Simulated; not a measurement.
# Magnetic state of Cr3GaN from several starts, part 2 of 2

Wanted: the moments of Cr3GaN and the energy of each order that was tried.

Plane-wave spin-polarised DFT; first run at PBEsol; each input names its own settings.

So far. Step 3 (Order 2, typed as ferri ++−): The run ends ferrimagnetic, with moments up to 0.729 μB, 1.88 meV an atom below the first run in free energy. Step 4 (Run 3 (antiferro q=(0,0,1/2) +−−++−)): The run ends non-magnetic by the rule used here (no moment over 0.15 μB; the largest is 0.000).

## Step 5: Order 4, typed as antiferro q=(0,0,1/2) +−+−+−

Level of this step: PBEsol; plane-wave spin-polarised DFT, collinear, PAW, self-consistent single point; PAW set soft_1.

A self-consistent run from these starting moments shows which magnetic state they lead to.

The cell is doubled to 10 atoms to hold this order.

File input.yaml:

```yaml
crystal:
  lattice:
    - [3.829202, 0.0, 0.0]
    - [0.0, 3.829202, 0.0]
    - [0.0, 0.0, 7.658404]
  atoms:
    - { symbol: Cr, position: [0.5, 0.0, 0.25], spin: 2.5 }
    - { symbol: Cr, position: [0.5, 0.0, 0.75], spin: -2.5 }
    - { symbol: Cr, position: [0.0, 0.5, 0.25], spin: 2.5 }
    - { symbol: Cr, position: [0.0, 0.5, 0.75], spin: -2.5 }
    - { symbol: Cr, position: [0.5, 0.5, 0.0], spin: 2.5 }
    - { symbol: Cr, position: [0.5, 0.5, 0.5], spin: -2.5 }
    - { symbol: Ga, position: [0.0, 0.0, 0.0] }
    - { symbol: Ga, position: [0.0, 0.0, 0.5] }
    - { symbol: "N", position: [0.5, 0.5, 0.25] }
    - { symbol: "N", position: [0.5, 0.5, 0.75] }
magnetization:
  spin_polarized: true
kpoints:
  mp_grid: { grid: [10, 10, 5] }
hamiltonian:
  xc: pbesol
  pseudopotentials: { kind: paw, paw: { folder: soft_1 }, xc_functional: pbe }
scf:
  occupations: { method: fermi_dirac, width: 0.1 }
  lower_state_search: "off"
checkpoint:
  write: ground.run
  compress: false
  write_wavefunctions: false
  write_every: 100000
```

Command:

```sh
$ dft run input.yaml --threads 4 --pin off --max-ram 8192MiB --backend cpu --events-out ev --progress --plain --runs-dir out
```

Numbers of over 12 decimals in the logs are rounded to 6 here.

What it wrote:

```text
[...]
Crystal: 10 atoms, lattice volume = 112.294 Å³
Basis set: ecut = 420 eV, 2153 PW (Γ)
Bands: 81, of which v1, the nominal top of the filled ones, is band 60 counted from 1 (59 counted from 0)
Symmetry: 8 space group operations
[...]
k-points: 63 of 500 (time reversal used)
[...]
Starting moments: Σ|m| = 15 μB on 6 of 10 sites
[...]
Free energy (F): -28342.098611 eV
[...]
Internal energy: -28341.744753 eV  (E = F + TS)
E sigma→0 (E₀):  -28341.921682 eV
Entropy (-TS):   -0.353858 eV (-35.386 meV/atom)
Fermi energy:    16.719880 eV
[...]
[key lines of the parts left out:]
SCF converged after 32 iterations
Magnetization: 0.0000 μB (60.0000 up, 60.0000 down)
```

Elapsed: 44 s, on 4 threads of Arm Neoverse V2, shared host; peak memory 0.84 GiB; 2.9 min of CPU time.

The run ends non-magnetic by the rule used here (no moment over 0.15 μB; the largest is 0.000).

## Step 6: Run 5 (antiferro q=(0,1/2,1/2) +−+−+−)

A self-consistent run from these starting moments shows which magnetic state they lead to.

This order needs a doubled cell of 10 atoms.

This run holds the same structure in another cell (b 3.829 → 7.658 Å, c 7.658 → 5.415 Å, α 90.0 → 45.0°).

input.yaml, the sections that differ from step 5:

```yaml
crystal:
  lattice:
    - [3.829202, 0.0, 0.0]
    - [0.0, 7.658404, 0.0]
    - [0.0, 3.829202, 3.829202]
  atoms:
    - { symbol: Cr, position: [0.5, 0.75, 0.5], spin: 2.5 }
    - { symbol: Cr, position: [0.5, 0.25, 0.5], spin: -2.5 }
    - { symbol: Cr, position: [0.0, 0.0, 0.5], spin: 2.5 }
    - { symbol: Cr, position: [0.0, 0.5, 0.5], spin: -2.5 }
    - { symbol: Cr, position: [0.5, 0.25, 0.0], spin: 2.5 }
    - { symbol: Cr, position: [0.5, 0.75, 0.0], spin: -2.5 }
    - { symbol: Ga, position: [0.0, 0.0, 0.0] }
    - { symbol: Ga, position: [0.0, 0.5, 0.0] }
    - { symbol: "N", position: [0.5, 0.0, 0.5] }
    - { symbol: "N", position: [0.5, 0.5, 0.5] }
kpoints:
  mp_grid: { grid: [10, 5, 10] }
# magnetization, hamiltonian, scf, checkpoint: as in step 5
```

What it wrote:

```text
[...]
Crystal: 10 atoms, lattice volume = 112.294 Å³
Basis set: ecut = 420 eV, 2137 PW (Γ)
Bands: 81, of which v1, the nominal top of the filled ones, is band 60 counted from 1 (59 counted from 0)
Symmetry: 4 space group operations
[...]
k-points: 108 of 500 (time reversal used)
[...]
Starting moments: Σ|m| = 15 μB on 6 of 10 sites
[...]
Free energy (F): -28342.098739 eV
[...]
Internal energy: -28341.744878 eV  (E = F + TS)
E sigma→0 (E₀):  -28341.921809 eV
Entropy (-TS):   -0.353861 eV (-35.386 meV/atom)
Fermi energy:    16.719880 eV
[...]
[key lines of the parts left out:]
SCF converged after 34 iterations
Magnetization: 0.0000 μB (60.0000 up, 60.0000 down)
```

Run time: 90 s. Hardware: 4 threads; peak memory 1.2 GiB; 6 min of CPU time.

The run ends non-magnetic by the rule used here (no moment over 0.15 μB; the largest is 0.000).

## Step 7: Ranking

Lowest of the starts tried; no proof of the ground state; «order kept» is no where a typed moment turned over or fell under 0.15 μB. Ranking, by row:

```csv
typed order,final state,order kept,energy over the lowest (meV an atom),energy (meV a magnetic atom),largest moment (μB),net moment (μB a cell),atoms
ferri ++-,ferrimagnetic,yes,0,0,0.729,0.198,5
"antiferro q=(0,1/2,1/2) +-+-+-",non-magnetic,no,1.866,3.109,0,0,10
"antiferro q=(0,0,1/2) +-+-+-",non-magnetic,no,1.878,3.131,0,0,10
ferro +++,non-magnetic,no,1.878,3.131,0,0,5
"antiferro q=(0,0,1/2) +--++-",non-magnetic,no,1.878,3.131,0,0,10
```

## Step 8: Outcome

| Property | Result |
| --- | --- |
| lowest state found | ferrimagnetic (typed ferri ++−) |
| largest site moment in that state | 0.729 μB |
| net moment a cell in that state | 0.2 μB |
| next state | non-magnetic, 3.11 meV a magnetic atom higher |

**Reading.** Of the runs that finished, the ferrimagnetic state from the start «ferri ++−» lies lowest, with moments up to 0.729 μB, 3.1 meV a magnetic atom below the next, a non-magnetic state. That difference is the free energy gained by forming the moments at this smearing; at zero width it is larger. 4 of 5 starts lost or turned typed moments, so their energies belong to the state reached, not the one typed. A coupling run on the lowest state with moments reads a negative rotation (-4.9 meV a cell at q = (0.00, 0.00, 0.00) of its cell, a point of a coarse mesh), so another order, collinear or not, may lie lower; for orders in the ranking the self-consistent energies outweigh this reading. These are free energies at a smearing of 0.1 eV; extrapolated to zero width the step to the next state is 4.76 meV a magnetic atom.

What this leaves open: Only free energies at a smearing of 0.1 eV are compared; with states at the Fermi level the differences shift at zero width. Only 2 distinct end states were reached, which is no proof of the ground state: further patterns and wavevectors are not in the ranking. The cell is a computed entry of a database, at its computed volume; whether it is the phase that this substance takes at low temperature was not checked, so the results belong to this structure alone. The program's own search for lower states was off in the run that this rests on.

[Logs and program files are shortened in this print: banners, set-up blocks, solver, clock and traceback lines can be left out without a mark of their own.]

[Logs are printed without paths, hosts, clocks, repeated set-up lines and the standing remarks that a program may print on its own settings, such as how far it seeks lower states.]

[Hosts, paths, dates, database ids (printed as entryN), source tags and the programs' standing remarks are cut or masked in the printed files.]

[Where a cell is said to come from a database of computed structures, the database is the Materials Project.]
